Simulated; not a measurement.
# Magnetic state of NaNiO2 from several starts

Does NaNiO2 prefer parallel or opposed moments?

Main program and level: unnamed code; PBE with U = 6 eV on Ni d; plane-wave spin-polarised DFT, collinear, PAW, self-consistent single point; PAW set soft_1.

Experimental background.

“Ordering and Spin Waves in NaNiO2 : A Stacked Quantum Ferromagnet” (2004, arxiv:cond-mat/0409727) reports for NaNiO2, monoclinic Jahn-Teller distorted layered structure, by neutron diffraction (30 g polycrystalline, solid-state synthesis in O2): moment (ordered moment per Ni, approximate) about 1 μB [only stated as consistent with modelling of very weak magnetic Bragg peaks; no refined …].

Report form: the programs' logs are mostly left out.

**1. The starting structure**

Symmetry: C2/m, No. 12, monoclinic system. Conventional cell: a = 5.330 Å, b = 2.860 Å, c = 5.590 Å, α = 90.00°, β = 110.50°, γ = 90.00°. Na has 6 O at 2.29 to 2.34 Å nearest. Nearest to Ni lie 6 O at 1.95 to 2.17 Å. O has 3 Ni at 1.95 to 2.17 Å and 3 Na at 2.29 to 2.34 Å nearest. Farther neighbours and most contacts between anions are not listed.

Coordinates:

```cif
data_structure
_symmetry_space_group_name_H-M 'P 1'
_symmetry_Int_Tables_number 1
_cell_length_a 3.0244
_cell_length_b 3.0244
_cell_length_c 5.5900
_cell_angle_alpha 107.974
_cell_angle_beta 107.974
_cell_angle_gamma 56.435
_cell_volume 39.91
loop_
_atom_site_label
_atom_site_type_symbol
_atom_site_fract_x
_atom_site_fract_y
_atom_site_fract_z
_atom_site_occupancy
Na1 Na 0.50000 0.50000 0.50000 1
Ni2 Ni 0.00000 0.00000 0.00000 1
O3 O 0.27800 0.27800 0.79500 1
O4 O 0.72200 0.72200 0.20500 1
```

**2. Order 1, typed as ferro +**

The first start has every moment pointing the same way.

input.yaml reads:

```yaml
crystal:
  lattice:
    - [2.665, -1.43, 0.0]
    - [2.665, 1.43, 0.0]
    - [-1.9576592612, 0.0, 5.2359975379]
  atoms:
    - { symbol: Na, position: [0.5, 0.5, 0.5] }
    - { symbol: Ni, position: [0.0, 0.0, 0.0], spin: 2.0 }
    - { symbol: O, position: [0.278, 0.278, 0.795] }
    - { symbol: O, position: [0.722, 0.722, 0.205] }
magnetization:
  spin_polarized: true
kpoints:
  mp_grid: { grid: [10, 10, 4] }
hamiltonian:
  xc: pbe
  hubbard:
    sites: [{ species: Ni, l: d, u_eff: 6.0 }]
    projectors: ortho-atomic
  pseudopotentials: { kind: paw, paw: { folder: soft_1 } }
scf:
  occupations: { method: fermi_dirac, width: 0.05 }
checkpoint:
  write: ground.run
  compress: false
  write_wavefunctions: false
  write_every: 100000
```

Launch:

```
$ dft run input.yaml --threads 4 --pin off --max-ram 8192MiB --backend cpu --events-out ev --progress --plain --runs-dir out
```

Run time: 8.8 s. Hardware: 4 threads of Arm Neoverse V2, shared host; peak memory 0.89 GiB.

Site moment by atom:

| atom | site moment (μB) |
| --- | --- |
| Na1 | 0.00 |
| Ni2 | 1.18 |
| O3 | -0.11 |
| O4 | -0.11 |

The run ends ferromagnetic, with moments up to 1.18 μB.

**3. Order 2, typed as antiferro q=(1/2,1/2,0) +−**

Wavevectors q are in fractions of the reciprocal vectors of the first cell as typed.

Opposed moments come next; the k mesh has the same density, so that energies compare.

To compare like with like, the orbital state of the lowest run so far is carried over.

This order needs a doubled cell of 8 atoms.

input.yaml reads:

```yaml
crystal:
  lattice:
    - [5.33, -2.86, 0.0]
    - [5.33, 0.0, 0.0]
    - [-1.9576592612, 0.0, 5.2359975379]
  atoms:
    - { symbol: Na, position: [0.0, 0.5, 0.5] }
    - { symbol: Na, position: [0.5, 0.5, 0.5] }
    - { symbol: Ni, position: [0.0, 0.0, 0.0], spin: 2.0 }
    - { symbol: Ni, position: [0.5, 0.0, 0.0], spin: -2.0 }
    - { symbol: O, position: [0.0, 0.278, 0.795] }
    - { symbol: O, position: [0.5, 0.278, 0.795] }
    - { symbol: O, position: [0.0, 0.722, 0.205] }
    - { symbol: O, position: [0.5, 0.722, 0.205] }
magnetization:
  spin_polarized: true
kpoints:
  mp_grid: { grid: [5, 10, 4] }
hamiltonian:
  xc: pbe
  hubbard:
    occupation_matrices:
      a1_more:
        matrix:
          - [0.9976, -0.0011, 0.0, -0.0003, 0.0]
          - [-0.0011, 0.9925, 0.0, -0.0036, 0.0]
          - [0.0, 0.0, 0.8338, 0.0, 0.1073]
          - [-0.0003, -0.0036, 0.0, 0.9948, 0.0]
          - [0.0, 0.0, 0.1073, 0.0, 0.9276]
      a1_less:
        matrix:
          - [0.9953, 0.0322, 0.0, 0.0258, 0.0]
          - [0.0322, 0.5182, 0.0, -0.3825, 0.0]
          - [0.0, 0.0, 0.5704, 0.0, 0.3058]
          - [0.0258, -0.3825, 0.0, 0.6928, 0.0]
          - [0.0, 0.0, 0.3058, 0.0, 0.7786]
    sites:
      - { site: 2, l: d, u_eff: 6.0, starting_ns: [{ spin: up, occupation_matrix: a1_more }, { spin: down, occupation_matrix: a1_less }] }
      - { site: 3, l: d, u_eff: 6.0, starting_ns: [{ spin: up, occupation_matrix: a1_less }, { spin: down, occupation_matrix: a1_more }] }
    projectors: ortho-atomic
  pseudopotentials: { kind: paw, paw: { folder: soft_1 } }
scf:
  occupations: { method: fermi_dirac, width: 0.05 }
  lower_state_search: "off"
checkpoint:
  write: ground.run
  compress: false
  write_wavefunctions: false
  write_every: 100000
```

Wall time 6.7 s (4 threads); peak memory 0.64 GiB.

Site moment by atom:

```
atom  site moment (μB)
 Na1              0.00
 Na2              0.00
 Ni3              1.18
 Ni4             -1.18
  O5              0.20
  O6             -0.20
  O7              0.20
  O8             -0.20
```

The run ends antiferromagnetic, with moments up to 1.18 μB, 0.195 meV an atom above the first run in free energy.

**4. Start 3: antiferro q=(0,0,1/2) +−**

A self-consistent run from these starting moments shows which magnetic state they lead to.

The shells start from the occupation matrices of the lowest run so far, in the hope that the orders share one orbital state.

The cell is doubled to 8 atoms to hold this order.

This run holds the same structure in another cell (a 6.049 → 3.024 Å, b 5.330 → 3.024 Å, c 5.590 → 11.180 Å, α 110.5 → 108.0°, γ 28.2 → 56.4°).

input.yaml, the sections that differ from step 3:

```yaml
crystal:
  lattice:
    - [2.665, -1.43, 0.0]
    - [2.665, 1.43, 0.0]
    - [-3.9153185224, 0.0, 10.4719950758]
  atoms:
    - { symbol: Na, position: [0.5, 0.5, 0.25] }
    - { symbol: Na, position: [0.5, 0.5, 0.75] }
    - { symbol: Ni, position: [0.0, 0.0, 0.0], spin: 2.0 }
    - { symbol: Ni, position: [0.0, 0.0, 0.5], spin: -2.0 }
    - { symbol: O, position: [0.278, 0.278, 0.3975] }
    - { symbol: O, position: [0.278, 0.278, 0.8975] }
    - { symbol: O, position: [0.722, 0.722, 0.1025] }
    - { symbol: O, position: [0.722, 0.722, 0.6025] }
kpoints:
  mp_grid: { grid: [10, 10, 2] }
# magnetization, hamiltonian, scf, checkpoint: as in step 3
```

It took 12 s on 4 threads; peak memory 0.67 GiB.

Site moment by atom:

```
atom  site moment (μB)
 Na1              0.00
 Na2              0.00
 Ni3              1.17
 Ni4             -1.17
  O5              0.10
  O6             -0.10
  O7             -0.10
  O8              0.10
```

The run ends antiferromagnetic, with moments up to 1.17 μB, 0.748 meV an atom above the first run in free energy.

**5. Start 4: antiferro q=(0,1/2,0) +−**

The shells start from the occupation matrices of the lowest run so far, in the hope that the orders share one orbital state.

This order needs a doubled cell of 8 atoms.

This run holds the same structure in another cell (b 3.024 → 6.049 Å, c 11.180 → 5.590 Å).

input.yaml, the sections that differ from step 4:

```yaml
crystal:
  lattice:
    - [2.665, -1.43, 0.0]
    - [5.33, 2.86, 0.0]
    - [-1.9576592612, 0.0, 5.2359975379]
  atoms:
    - { symbol: Na, position: [0.5, 0.25, 0.5] }
    - { symbol: Na, position: [0.5, 0.75, 0.5] }
    - { symbol: Ni, position: [0.0, 0.0, 0.0], spin: 2.0 }
    - { symbol: Ni, position: [0.0, 0.5, 0.0], spin: -2.0 }
    - { symbol: O, position: [0.278, 0.139, 0.795] }
    - { symbol: O, position: [0.278, 0.639, 0.795] }
    - { symbol: O, position: [0.722, 0.361, 0.205] }
    - { symbol: O, position: [0.722, 0.861, 0.205] }
kpoints:
  mp_grid: { grid: [10, 5, 4] }
# magnetization, hamiltonian, scf, checkpoint: as in step 4
```

The job ended after 17 s (4 threads; peak memory 0.86 GiB).

The program warns that the typed orbital occupations were not kept in this run.

The run ends antiferromagnetic, with moments up to 1.14 μB, 3.19 meV an atom above the first run in free energy.

**6. The states side by side**

Lowest of the starts tried; no proof of the ground state. Ranking, by row:

```csv
typed order,final state,order kept,energy over the lowest (meV an atom),energy (meV a magnetic atom),largest moment (μB),net moment (μB a cell),atoms
ferro +,ferromagnetic,yes,0,0,1.181,1,4
"antiferro q=(1/2,1/2,0) +-",antiferromagnetic,yes,0.195,0.78,1.175,0,8
"antiferro q=(0,0,1/2) +-",antiferromagnetic,yes,0.748,2.993,1.174,0,8
"antiferro q=(0,1/2,0) +-",antiferromagnetic,yes,3.193,12.77,1.142,0,8
```

**7. Against a Heisenberg model**

Couplings from a run on the lowest state (constrained moments), the nearest shells, then any above a tenth of the largest J:

| pair | distance (Å) | mean J (meV) | range within the shell (meV) |
| --- | --- | --- | --- |
| Ni–Ni | 2.86 | 2.52 | 0 |
| Ni–Ni | 3.02 | 0.274 | 0 |
| Ni–Ni | 5.05 | 0.0843 | 0 |
| Ni–Ni | 5.33 | 0.0184 | 0 |
| Ni–Ni | 5.47 | 0.0403 | 0 |
| Ni–Ni | 5.59 | -0.0062 | 0 |
| Ni–Ni | 5.72 | 0.529 | 0 |
| Ni–Ni | 6.05 | 1.18 | 0 |

With E = −Σ J e·e over ordered pairs, summed pair by pair out to 11.54 Å, the orders cost (meV a magnetic atom):

```
               typed order  self-consistent  from the couplings
                   ferro +              0.0                 0.0
antiferro q=(1/2,1/2,0) +-              0.8                 4.3
  antiferro q=(0,0,1/2) +-              3.0                 3.2
  antiferro q=(0,1/2,0) +-             12.8                14.6
```

**8. What came out**

* lowest state found: ferromagnetic (typed ferro +)
* largest site moment in that state: 1.18 μB
* net moment a cell in that state: 1 μB
* next state: antiferromagnetic, 0.780 meV a magnetic atom higher

**Reading.** Of the runs that finished, the ferromagnetic state from the start «ferro +» lies lowest, with moments up to 1.18 μB, 0.78 meV a magnetic atom below the next, an antiferromagnetic state. The two lowest states lie so close that the mesh, the functional or spin–orbit coupling could swap them. The moments on Ni change by no more than 4 % between the orders, so they keep their size. Some runs did not keep the orbital occupations they were started from; how far that moves their energies was not tested. The couplings rank the orders otherwise than the self-consistent runs; why was not tested. The smearing matters: by the energies extrapolated to zero width, «antiferro q=(1/2,1/2,0) +−» would come first. These are free energies at a smearing of 0.05 eV; extrapolated to zero width the step to the next state is -0.414 meV a magnetic atom.

Caveats: Only free energies at a smearing of 0.05 eV are compared; with states at the Fermi level the differences shift at zero width. Only 4 distinct collinear end states were compared; further patterns, canted and longer-period orders are not in the ranking. Computed site moments are spin alone, inside a sphere; measured ones hold the orbital part as well. The cell is a database entry; whether it is the phase that this substance takes at low temperature was not checked, so the results belong to this structure alone. This state has no gap, for one spin at least. Whether the real crystal is a metal was not checked: correlation or a distortion that this level or cell lacks can open a gap in such compounds, and a U can create order in a metal.

Calculation against experiment:

```
        quantity  measured  PBE with U = 6 eV on Ni d
moment (Ni) (μB)         1             1.18 (+18.1 %)
```

Measured values from arxiv:cond-mat/0409727 (2004).

Verdict: The moment is off by +18.1 %. No cell relaxation is part of this session.

[Logs and program files are shortened in this print: banners, set-up blocks, solver, clock and traceback lines can be left out without a mark of their own.]

[Logs are printed without paths, hosts, clocks, repeated set-up lines and the standing remarks that a program may print on its own settings, such as how far it seeks lower states.]

[Hosts, paths, dates, database ids (printed as entryN), source tags and the programs' standing remarks are cut or masked in the printed files.]

[Where a cell is said to come from a database of computed structures, the database is the Materials Project.]
